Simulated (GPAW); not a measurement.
# Near-edge structure at the F K edge of KPF6 (R-3)

Aim: the near-edge shape at the F K edge of KPF6 (R-3), and what the core hole does to it.

Main program and level: GPAW 26.7.0; X-ray absorption from dipole matrix elements to empty bands, plane-wave PAW LDA.

## (1) The structure

It takes space group R-3 (No. 148, trigonal). Conventional cell: a = 7.119 Å, b = 7.119 Å, c = 6.983 Å, α = 90.00°, β = 90.00°, γ = 120.00°. Nearest to K lie 12 F at 2.82 to 2.87 Å. Nearest to P lie 6 F at 1.62 Å. Nearest to F lie 1 P at 1.62 Å and 2 K at 2.82 to 2.87 Å. Farther neighbours and most contacts between anions are not listed.

As a file:

```xyz
8
Lattice="3.5593 2.0549 2.3276 -3.5593 2.0549 2.3276 0.0000 -4.1099 2.3276" Properties=species:S:1:pos:R:3 pbc="T T T"
K     0.0000    0.0000    3.4914
P     0.0000    0.0000    0.0000
F     2.5081    1.2616    3.2690
F     2.3466   -1.5413    3.7138
F     0.1615    2.8029    3.7138
F    -2.5081   -1.2616    3.7138
F    -0.1615   -2.8029    3.2690
F    -2.3466    1.5413    3.2690
```

## (2) Ground state of the crystal

The ground state comes first: it tells whether the system has a gap, which decides how the excited electron is treated.

Contents of scf.py:

```python
import numpy as np
from ase import Atoms
from ase.parallel import parprint, paropen
from gpaw import GPAW, PW, FermiDirac, Mixer, MixerDif, setup_paths
from gpaw.test import gen
setup_paths.insert(0, '.')
gen('F', name='nch1s', xcname='LDA', corehole=(1, 0, 0), write_xml=True)
from gpaw.mpi import world
world.barrier()

atoms = Atoms('KPF6',
    cell=[[3.55926063, 2.05494008, 2.32759476],
     [-3.55926063, 2.05494008, 2.32759476],
     [0, -4.10988016, 2.32759476]],
    scaled_positions=[[0.5, 0.5, 0.5],
     [0, 0, 0],
     [0.92280948, 0.21812741, 0.26350852],
     [0.73649148, 0.07719052, 0.78187259],
     [0.78187259, 0.73649148, 0.07719052],
     [0.07719052, 0.78187259, 0.73649148],
     [0.21812741, 0.26350852, 0.92280948],
     [0.26350852, 0.92280948, 0.21812741]],
    pbc=True)
atoms.calc = calc = GPAW(legacy_gpaw=True, mode=PW(500), xc='LDA', setups={2: 'nch1s'},
    kpts={'size': (6, 6, 6), 'gamma': True}, occupations=FermiDirac(0.05),
    charge=0, mixer=Mixer(0.1, 5, 50), maxiter=150,
    convergence={'density': 0.0001}, txt='scf.txt')
energy = atoms.get_potential_energy() + calc.get_reference_energy()
ef = calc.get_fermi_level()
out = dict(energy=energy, fermi=ef, forces=atoms.get_forces().tolist())
parprint(f'all-electron energy {energy:.4f} eV, Fermi level {ef:.4f} eV')
ev = np.array([[calc.get_eigenvalues(k, s) for k in range(len(calc.get_ibz_k_points()))] for s in range(calc.get_number_of_spins())])
out['homo'], out['lumo'], out['counts'] = ev[ev < ef].max(), ev[ev > ef].min(), sorted(set((ev < ef).sum((0, 2)).tolist()))
out['filled'] = (ev[:, 0] < ef).sum(1).tolist()
import json
with paropen('out.json', 'w') as f:
    json.dump(out, f)
```

Launch:

```
OMP_NUM_THREADS=1 mpirun -n 4 gpaw python scf.py
```

Numbers of over 12 decimals in the logs are rounded to 6 here.

Log:

```text
Input parameters:
  convergence: {density: 0.0001}
  kpts: {gamma: True,
         size: (6, 6, 6)}
  maxiter: 150
  mixer: {backend: pulay,
          beta: 0.1,
          method: separate,
          nmaxold: 5,
          weight: 50}
  mode: {ecut: 500.0,
         name: pw}
  occupations: {fixmagmom: False,
                name: fermi-dirac,
                width: 0.05}
  setups: {2: nch1s}

Initialize ...

[... PAW data sets ...]

Reference energy: -41807.028543  # eV

Spin-paired calculation

[... convergence settings ...]
Symmetries present (total): 1
  [... symmetry matrices ...]

216 k-points: 6 x 6 x 6 Monkhorst-Pack grid + [1/12,1/12,1/12]
112 k-points in the irreducible part of the Brillouin zone
       k-points in crystal coordinates                weights
   0:     0.00000000    0.00000000    0.00000000          1/216
   1:     0.00000000    0.00000000    0.16666667          2/216
   2:     0.00000000    0.00000000    0.33333333          2/216
   3:     0.00000000    0.00000000    0.50000000          1/216
   4:     0.00000000    0.16666667   -0.33333333          2/216
   5:     0.00000000    0.16666667   -0.16666667          2/216
   6:     0.00000000    0.16666667    0.00000000          2/216
   7:     0.00000000    0.16666667    0.16666667          2/216
   8:     0.00000000    0.16666667    0.33333333          2/216
   9:     0.00000000    0.16666667    0.50000000          2/216
          ...
 111:     0.50000000    0.50000000    0.50000000          1/216

Wave functions: Plane wave expansion
  Cutoff energy: 500.000 eV
  Number of coefficients (min, max): 2567, 2619
  Pulay-stress correction: 0.000000 eV/Ang^3 (de/decut=0.000000)
  Using FFTW library
  Wavefunction extrapolation:
    Improved wavefunction reuse through dual PAW basis

Occupation numbers: Fermi-Dirac:
  width: 0.0500  # eV

Eigensolver
   Davidson(niter=2)

Densities:
  Coarse grid: 25*25*25 grid
  Fine grid: 50*50*50 grid
  Total Charge: 0.000000

Density mixing:
  Method: separate
  Backend: pulay
  Linear mixing parameter: 0.1
  old densities: 5
  Width of damping distribution: 1.1
  Damping of long wavelength oscillations: 50

[... Hamiltonian set-up ...]
Number of atoms: 8
Number of atomic orbitals: 33
Number of bands in calculation: 33
Number of valence electrons: 56
Bands to converge: occupied

... initialized

Initializing position-dependent things.

Density initialized from atomic densities
Creating initial wave functions:
  33 bands from LCAO basis set

                 F
          F           F
        F      K    F

             F

               P

Atomic positions and initial magnetic moments

Positions:
   0 K      0.000000    0.000000    3.491392    ( 0.0000,  0.0000,  0.0000)
   1 P      0.000000    0.000000    0.000000    ( 0.0000,  0.0000,  0.0000)
   2 F      2.508147    1.261569    3.268980    ( 0.0000,  0.0000,  0.0000)
   3 F      2.346624   -1.541335    3.713805    ( 0.0000,  0.0000,  0.0000)
   4 F      0.161523    2.802903    3.713805    ( 0.0000,  0.0000,  0.0000)
   5 F     -2.508147   -1.261569    3.713805    ( 0.0000,  0.0000,  0.0000)
   6 F     -0.161523   -2.802903    3.268980    ( 0.0000,  0.0000,  0.0000)
   7 F     -2.346624    1.541335    3.268980    ( 0.0000,  0.0000,  0.0000)

Unit cell:
           periodic     x           y           z      points  spacing
  1. axis:    yes    3.559261    2.054940    2.327595    25     0.1849
  2. axis:    yes   -3.559261    2.054940    2.327595    25     0.1849
  3. axis:    yes    0.000000   -4.109880    2.327595    25     0.1849

  Lengths:   4.723221   4.723221   4.723221
  Angles:   97.800536  97.800536  97.800536

Effective grid spacing dv^(1/3) = 0.1870

iter:   1   -45.479073
iter:   2   -44.379694   -1.35  -1.17
iter:   3   -43.137377   -0.71  -1.27
iter:   4   -43.389673   -1.36  -1.59
iter:   5   -43.126089   -1.40  -1.77
iter:   6   -43.127815   -3.95  -2.81
iter:   7   -43.131222c  -3.47  -2.82
iter:   8   -43.126697c  -2.93  -2.63
iter:   9   -43.126581c  -5.19  -3.23
iter:  10   -43.126349c  -4.20  -3.27
iter:  11   -43.126317c  -5.42  -3.59
iter:  12   -43.126293c  -5.73  -3.79
iter:  13   -43.126292c  -6.17  -4.15c
iter:  14   -43.126293c  -6.54  -4.26c
iter:  15   -43.126292c  -6.93  -4.40c
iter:  16   -43.126292c  -7.51c -5.03c

Converged after 16 iterations.

Dipole moment: (0.000000, 0.000000, 0.000000) |e|*Ang

Energy contributions relative to reference atoms: (reference = -41807.028543)

Kinetic:        +35.357943
Potential:      -30.060269
External:        +0.000000
XC:             -49.033251
Entropy (-ST):   -0.000000
Local:           +0.609285
SIC:             +0.000000
--------------------------
Free energy:    -43.126292
Extrapolated:   -43.126292

Showing only first 2 kpts
 Kpt  Band  Eigenvalues  Occupancy
  0    26     -1.29090    2.00000
  0    27     -0.77764    2.00000
  0    28      6.49739    0.00000
  0    29     10.17735    0.00000

  1    26     -1.22997    2.00000
  1    27     -0.81399    2.00000
  1    28      6.80981    0.00000
  1    29     10.17028    0.00000

Fermi level: 2.04767

Gap: 7.275 eV
Transition (v -> c):
  (s=0, k=0, n=27, [0.00, 0.00, 0.00]) -> (s=0, k=0, n=28, [0.00, 0.00, 0.00])
No difference between direct/indirect transitions

Forces in eV/Ang:
  0 K    -0.00000   -0.00000   -0.00000
  1 P     0.00000    0.00000   -0.00000
  2 F    -0.13852   -0.10128    0.14218
  3 F    -0.15711    0.06943   -0.14255
  4 F     0.01830   -0.17066   -0.14210
  5 F     0.13852    0.10128   -0.14218
  6 F    -0.01830    0.17066    0.14210
  7 F     0.15711   -0.06943    0.14255
Scalar-relativistic atomic LDA calculation for F (Fluorine, Z=9)
Core hole in 1s state (1s occupation: 2.0)
300 radial gridpoints.
|------------------------------------------------|
|------------------------------------------------|
[... the atom generator's iteration count ...]

Energy contributions:
-------------------------
Kinetic:      +98.924702
XC:            -9.628727
Potential:   -188.480882
-------------------------
Total:        -99.184907

state      eigenvalue         ekin         rmax
-----------------------------------------------
1s^2.0 :   -24.213779    36.855229        0.115
2s^2.0 :    -1.089490     4.159703        0.767
2p^5.0 :    -0.415007     3.378968        0.703
-----------------------------------------------
(units: Bohr and Hartree)

Generating PAW setup
Kinetic energy of the core from tauc = 73.784289
Cutoffs:
rc(s)=1.200
rc(p)=1.200
rc(d)=1.200
rc(vbar)=1.080
rc(comp)=1.200
rc(nct)=1.200

Kinetic energy of the core states: 73.710458
Charge: 0.0
Core electrons: 2.0
Valence electrons: 7.0
Pseudo-core charge: 0.000387
Shape function alpha=6.944
Pseudo-electron charge 6.013308
state    eigenvalue         norm
--------------------------------
2s(2) :    -1.089490     1.062936
*s    :    -0.089490
2p(5) :    -0.415007     0.777410
*p    :     0.584993
*d    :     0.000000
--------------------------------

Diagonalizing with gridspacing h=0.050

state   all-electron     PAW
-------------------------------
2s:      -1.089490    -1.091166
2p:      -0.415007    -0.417133
*d:                    0.051257
*f:                    0.077758
-------------------------------
all-electron energy -41850.1548 eV, Fermi level 2.0477 eV
```

Elapsed: 40 s, on 4 MPI ranks of Arm Neoverse V2, shared host; peak memory 0.26 GiB; 2.7 min of CPU time.

The mesh shows a gap of 7.28 eV, so the hole is first treated in a charged cell, without the excited electron.

## (3) Spectrum without a core hole, F atom 3

This cheap baseline ignores the attraction of the hole: it shows the absorber's empty states as they are in the ground state. The data set with a hole of occupation 0 only carries the core orbital.

The absorber has 1 P at 1.62 Å (terminal, site symmetry 1).

Contents of xas.py:

```python
import numpy as np
from ase import Atoms
from ase.parallel import parprint, paropen
from gpaw import GPAW, PW, FermiDirac, Mixer, MixerDif, setup_paths
from gpaw.test import gen
setup_paths.insert(0, '.')
gen('F', name='nch1s', xcname='LDA', corehole=(1, 0, 0), write_xml=True)
from gpaw.mpi import world
world.barrier()

atoms = Atoms('KPF6',
    cell=[[3.55926063, 2.05494008, 2.32759476],
     [-3.55926063, 2.05494008, 2.32759476],
     [0, -4.10988016, 2.32759476]],
    scaled_positions=[[0.5, 0.5, 0.5],
     [0, 0, 0],
     [0.92280948, 0.21812741, 0.26350852],
     [0.73649148, 0.07719052, 0.78187259],
     [0.78187259, 0.73649148, 0.07719052],
     [0.07719052, 0.78187259, 0.73649148],
     [0.21812741, 0.26350852, 0.92280948],
     [0.26350852, 0.92280948, 0.21812741]],
    pbc=True)
atoms.calc = calc = GPAW(legacy_gpaw=True, mode=PW(500), xc='LDA', setups={2: 'nch1s'},
    kpts={'size': (6, 6, 6), 'gamma': True}, occupations=FermiDirac(0.02),
    charge=0, mixer=Mixer(0.1, 5, 50), maxiter=150,
    convergence={'density': 0.0001}, txt='scf.txt')
energy = atoms.get_potential_energy() + calc.get_reference_energy()
ef = calc.get_fermi_level()
out = dict(energy=energy, fermi=ef, forces=atoms.get_forces().tolist())
parprint(f'all-electron energy {energy:.4f} eV, Fermi level {ef:.4f} eV')
ev = np.array([[calc.get_eigenvalues(k, s) for k in range(len(calc.get_ibz_k_points()))] for s in range(calc.get_number_of_spins())])
out['homo'], out['lumo'], out['counts'] = ev[ev < ef].max(), ev[ev > ef].min(), sorted(set((ev < ef).sum((0, 2)).tolist()))
out['filled'] = (ev[:, 0] < ef).sum(1).tolist()

from ase.units import Ha
from gpaw.xas import dipole_matrix_elements
nb = int(calc.get_number_of_electrons() / 2) + 64
top, nb = nb, nb + 8 + nb // 12
nscf = calc.fixed_density(kpts={'size': (5, 5, 5), 'gamma': True}, nbands=nb,
    convergence={'bands': top, 'eigenstates': 1e-5}, maxiter=60, txt='nscf.txt')
cell = atoms.cell.array
ops = [cell.T @ U.T @ np.linalg.inv(cell.T) for U in nscf.wfs.kd.symmetry.op_scc]
filled = [28]  # bands filled in the ground state, by spin
E = np.arange(-25, 34, 0.1)
fwhm = np.interp(E, [4, 25], [0.9, 3.5])
Y, X, zero, highest = 0, 0, 1e9, 1e9
for spin in range(nscf.get_number_of_spins()):
    wfs = nscf.wfs
    A = dipole_matrix_elements(wfs.setups[2])
    eps = np.zeros((wfs.kd.nibzkpts, nb))
    d = np.zeros((3, A.shape[1], wfs.kd.nibzkpts, nb), complex)
    for kpt in wfs.kpt_u:
        if kpt.s == spin and 2 in kpt.P_ani:
            eps[kpt.k] = kpt.eps_n * Ha
            d[:, :, kpt.k] = (kpt.weight * wfs.nspins / 2) ** 0.5 * np.inner(A, kpt.P_ani[2])
    world.sum(eps)
    world.sum(d)
    T = np.einsum('amkn,bmkn->abkn', d, d.conj()).real
    T = sum(np.einsum('ai,ijkn,bj->abkn', R, T, R) for R in ops) / len(ops)
    empty = np.ones_like(eps, bool) & (np.arange(nb) >= filled[spin])
    zero, highest = min(zero, eps[empty].min()), min(highest, eps[:, top - 1].min())
    lines = [(eps, T, empty)] if spin == 0 else lines + [(eps, T, empty)]
for eps, T, empty in lines:
    f = np.einsum('aakn->akn', T).reshape(3, -1)
    x = eps.ravel() - zero
    w = np.interp(x, E, fwhm) / 2.35482
    g = np.exp(-0.5 * ((E[:, None] - x) / w) ** 2) / (w * (2 * np.pi) ** 0.5)
    Y = Y + (f * empty.ravel()) @ g.T
    X = X + (f * ~empty.ravel()) @ g.T
out.update(E=E.round(2).tolist(), xas=Y.tolist(), xes=X.tolist(), zero=zero, valid=highest - zero, nk=len(eps), nb=nb)
for i in range(0, len(E), 10):
    parprint(f'{E[i]:7.2f}', *(f'{v:10.3e}' for v in Y[:, i]))
import json
with paropen('out.json', 'w') as f:
    json.dump(out, f)
```

Launch:

```
OMP_NUM_THREADS=1 mpirun -n 4 gpaw python xas.py
```

Log:

```text
Input parameters:
  convergence: {density: 0.0001}
  kpts: {gamma: True,
         size: (6, 6, 6)}
  maxiter: 150
  mixer: {backend: pulay,
          beta: 0.1,
          method: separate,
          nmaxold: 5,
          weight: 50}
  mode: {ecut: 500.0,
         name: pw}
  occupations: {fixmagmom: False,
                name: fermi-dirac,
                width: 0.02}
  setups: {2: nch1s}

Initialize ...

[...]
*p    :     0.584993
*d    :     0.000000
--------------------------------

Diagonalizing with gridspacing h=0.050

state   all-electron     PAW
-------------------------------
2s:      -1.089490    -1.091166
2p:      -0.415007    -0.417133
*d:                    0.051257
*f:                    0.077758
-------------------------------
all-electron energy -41850.1548 eV, Fermi level 2.0477 eV
[...]
32.00  2.847e-05  3.582e-05  2.908e-05
  33.00  2.723e-05  3.384e-05  2.627e-05
[key lines of the parts left out:]
Converged after 16 iterations.
Dipole moment: (0.000000, 0.000000, 0.000000) |e|*Ang
Free energy:    -43.126292
Fermi level: 2.04767
```

Wall time 95 s (4 MPI ranks); peak memory 0.43 GiB.

The F K spectrum, F atom 3, no core hole (energy from the lowest empty level; intensity scaled to a mean of 1 over the first 20 eV; polarised curves are means over the symmetry-equivalent atoms):

```csv
E (eV),isotropic,ε ⊥ c,ε ∥ c
-2.00,0.00,0.00,0.00
-1.25,0.00,0.00,0.00
-0.50,0.00,0.00,0.00
0.25,0.07,0.07,0.07
1.00,0.35,0.34,0.36
1.75,1.18,1.19,1.14
2.50,0.46,0.46,0.46
3.25,0.75,0.66,0.95
4.00,1.21,1.13,1.38
4.75,1.24,1.18,1.38
5.50,0.92,0.80,1.15
6.25,1.34,1.13,1.75
7.00,2.65,2.47,3.01
7.75,2.57,2.70,2.31
8.50,1.62,1.84,1.19
9.25,1.67,1.79,1.42
10.00,1.91,1.97,1.80
10.75,1.53,1.57,1.46
11.50,0.94,0.99,0.84
12.25,0.61,0.66,0.51
13.00,0.51,0.55,0.45
13.75,0.48,0.49,0.46
14.50,0.46,0.46,0.46
15.25,0.48,0.47,0.49
16.00,0.52,0.52,0.53
16.75,0.57,0.57,0.57
17.50,0.61,0.62,0.61
18.25,0.66,0.65,0.66
19.00,0.68,0.67,0.69
19.75,0.70,0.69,0.71
20.50,0.74,0.72,0.76
21.25,0.80,0.78,0.85
22.00,0.87,0.83,0.96
22.75,0.94,0.88,1.05
23.50,0.97,0.91,1.10
24.25,0.97,0.92,1.08
25.00,0.92,0.89,0.99
25.75,0.84,0.82,0.87
26.50,0.75,0.75,0.75
27.25,0.69,0.70,0.67
28.00,0.66,0.67,0.64
28.75,0.66,0.67,0.64
29.50,0.66,0.67,0.64
30.25,0.66,0.66,0.64
31.00,0.64,0.65,0.62
31.75,0.61,0.63,0.58
```

Main maxima below 24 eV (height): 1.8 eV (1.19), 4.5 eV (1.30), 7.3 eV (2.89), 9.9 eV (1.92) and 23.8 eV (0.98). A K edge sees empty p states on the absorber.

The same matrix elements for filled bands give the F K emission of F atom 3 (ground-state approximation; energy from the lowest empty level, largest value 1):

```csv
E (eV),emission
-24.00,0.00
-23.25,0.00
-22.50,0.00
-21.75,0.00
-21.00,0.00
-20.25,0.00
-19.50,0.00
-18.75,0.00
-18.00,0.00
-17.25,0.00
-16.50,0.02
-15.75,0.06
-15.00,0.04
-14.25,0.00
-13.50,0.06
-12.75,0.37
-12.00,0.07
-11.25,0.25
-10.50,0.58
-9.75,0.29
-9.00,0.75
-8.25,0.82
-7.50,0.62
-6.75,0.07
-6.00,0.00
-5.25,0.00
-4.50,0.00
-3.75,0.00
-3.00,0.00
-2.25,0.00
-1.50,0.00
-0.75,0.00
0.00,0.00
0.75,0.00
1.50,0.00
2.25,0.00
3.00,0.00
```

Emission maxima: -15.4 eV (0.07), -12.8 eV (0.38), -10.4 eV (0.58) and -8.6 eV (1.00).

## (4) Reference energy of the supercell

The photon energy needs a difference of total energies, so the cell and mesh of the coming hole run are first run without a hole.

Contents of scf.py:

```python
import numpy as np
from ase import Atoms
from ase.parallel import parprint, paropen
from gpaw import GPAW, PW, FermiDirac, Mixer, MixerDif, setup_paths
from gpaw.test import gen
setup_paths.insert(0, '.')
gen('F', name='nch1s', xcname='LDA', corehole=(1, 0, 0), write_xml=True)
from gpaw.mpi import world
world.barrier()

atoms = Atoms('K3P3F18',
    cell=[[0, 0, 6.98278427],
     [7.11852126, 0, 0],
     [-3.55926063, 6.16482025, 0]],
    scaled_positions=[[0.5, 0, 0],
     [0.83333333, 0.66666667, 0.33333333],
     [0.16666667, 0.33333333, 0.66666667],
     [0, 0, 0],
     [0.33333333, 0.66666667, 0.33333333],
     [0.66666667, 0.33333333, 0.66666667],
     [0.46814847, 0.45466101, 0.20463995],
     [0.8014818, 0.12132768, 0.53797328],
     [0.13481514, 0.78799434, 0.87130662],
     [0.53185153, 0.20463995, 0.74997894],
     [0.86518486, 0.87130662, 0.08331227],
     [0.1985182, 0.53797328, 0.41664561],
     [0.53185153, 0.25002106, 0.45466101],
     [0.86518486, 0.91668773, 0.78799434],
     [0.1985182, 0.58335439, 0.12132768],
     [0.53185153, 0.54533899, 0.79536005],
     [0.86518486, 0.21200566, 0.12869338],
     [0.1985182, 0.87867232, 0.46202672],
     [0.46814847, 0.74997894, 0.54533899],
     [0.8014818, 0.41664561, 0.87867232],
     [0.13481514, 0.08331227, 0.21200566],
     [0.46814847, 0.79536005, 0.25002106],
     [0.8014818, 0.46202672, 0.58335439],
     [0.13481514, 0.12869338, 0.91668773]],
    pbc=True)
atoms.calc = calc = GPAW(legacy_gpaw=True, mode=PW(500), xc='LDA', setups={6: 'nch1s'},
    kpts={'size': (3, 3, 3), 'gamma': True}, occupations=FermiDirac(0.02),
    charge=0, mixer=Mixer(0.1, 5, 50), maxiter=150,
    convergence={'density': 0.0001}, txt='scf.txt')
energy = atoms.get_potential_energy() + calc.get_reference_energy()
ef = calc.get_fermi_level()
out = dict(energy=energy, fermi=ef, forces=atoms.get_forces().tolist())
parprint(f'all-electron energy {energy:.4f} eV, Fermi level {ef:.4f} eV')
ev = np.array([[calc.get_eigenvalues(k, s) for k in range(len(calc.get_ibz_k_points()))] for s in range(calc.get_number_of_spins())])
out['homo'], out['lumo'], out['counts'] = ev[ev < ef].max(), ev[ev > ef].min(), sorted(set((ev < ef).sum((0, 2)).tolist()))
out['filled'] = (ev[:, 0] < ef).sum(1).tolist()
import json
with paropen('out.json', 'w') as f:
    json.dump(out, f)
```

Launch:

```
OMP_NUM_THREADS=1 mpirun -n 4 gpaw python scf.py
```

Log:

```text
Input parameters:
  convergence: {density: 0.0001}
  kpts: {gamma: True,
         size: (3, 3, 3)}
  maxiter: 150
  mixer: {backend: pulay,
          beta: 0.1,
          method: separate,
          nmaxold: 5,
          weight: 50}
  mode: {ecut: 500.0,
         name: pw}
  occupations: {fixmagmom: False,
                name: fermi-dirac,
                width: 0.02}
  setups: {6: nch1s}

Initialize ...

[...]
2s(2) :    -1.089490     1.062936
*s    :    -0.089490
2p(5) :    -0.415007     0.777410
*p    :     0.584993
*d    :     0.000000
--------------------------------

Diagonalizing with gridspacing h=0.050

state   all-electron     PAW
-------------------------------
2s:      -1.089490    -1.091166
2p:      -0.415007    -0.417133
*d:                    0.051257
*f:                    0.077758
-------------------------------
all-electron energy -125550.4591 eV, Fermi level 2.0476 eV
[key lines of the parts left out:]
Converged after 16 iterations.
Dipole moment: (0.000000, -0.000000, 0.000000) |e|*Ang
Free energy:   -129.373461
Fermi level: 2.04761
```

Run time: 97 s. Hardware: 4 MPI ranks; peak memory 0.43 GiB.

Reference energy: -125550.459 eV with the cores included.

[end of part 1 of 2]

[Banner, clock and machine lines of the logs are left out without a mark of their own.]

[Logs are printed without paths, hosts, clocks, repeated set-up lines and the standing remarks that a program may print on its own settings, such as how far it seeks lower states.]

[Hosts, paths, dates, database ids (printed as entryN), source tags and the programs' standing remarks are cut or masked in the printed files.]

[Lists of maxima count a maximum above −3 eV only where it reaches 4 % of the highest in the window and stands out from its surroundings by 2 % of it (1.5 % where it reaches 55 %); shoulders and weaker maxima are passed over, and of the rest the first, up to two pre-edge ones and the few strongest are named.]
